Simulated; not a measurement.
In doubt: masses and optical values from hybrid runs of this build are listed as unsure (in some of the runs), which bears on the screening that GW takes from such a start.

HfSiO4 (Hafnon), computed twice by G0W0.

```
Hf Si O
1.0
    -3.28625    3.28625    2.98160
     3.28625   -3.28625    2.98160
     3.28625    3.28625   -2.98160
Hf Si O
2 2 8
Direct
  0.75000 0.25000 0.50000
  0.00000 0.00000 0.00000
  0.25000 0.75000 0.50000
  0.50000 0.50000 0.00000
  0.13530 0.31980 0.81550
  0.06980 0.75430 0.68450
  0.50430 0.31980 0.18450
  0.06980 0.38530 0.31550
  0.61470 0.93020 0.68450
  0.68020 0.86470 0.18450
  0.24570 0.93020 0.31550
  0.68020 0.49570 0.81550
```

The cell and positions come from the Crystallography Open Database and are kept as given unless a step says otherwise. Spin-orbit coupling is left out unless a run names it.

The first (start PBE, 2×2×2 mesh, 328 empty bands, screening to 108 eV, PAW set soft_1 files; 1 × NVIDIA H100 80GB HBM3 (shared by 3 runs) with 4 threads of AMD EPYC 7R13 (Zen 3), shared host) gave, on its mesh: starting gap 5.47 eV, G0W0 gap 7.47 eV, RPA ε∞ (mean) 3.83, 10 s.

The second gave: starting gap 8.06 eV, G0W0 gap 8.47 eV, RPA ε∞ (mean) 3.03, 69 s.

What was changed in the input? Choose among start, files, mesh, bands and cutoff, frequency model or another key.

Changed: start from PBE to PBE0 and mesh from 2×2×2 to 4×4×4. A jump of this size in the start, with ε∞ moving the other way, marks another functional. Other changes could give like numbers; this is the one that was made.

Limits: not at the basis limit; no spin-orbit coupling; coarse k mesh.

[Paths, hosts, dates, memory and timing lines, banners, echoed tables and standing remarks are left out of the program output.]

[Logs are printed without paths, hosts, clocks, repeated set-up lines and the standing remarks that a program may print on its own settings, such as how far it seeks lower states.]

[Runs of the session that timed out or met a known fault of the program may be left out.]

[Cells called generated may have been cut or substituted from an entry of the Crystallography Open Database or the Materials Project.]

[Hosts, paths, dates, database ids (printed as entryN), source tags and the programs' standing remarks are cut or masked in the printed files.]
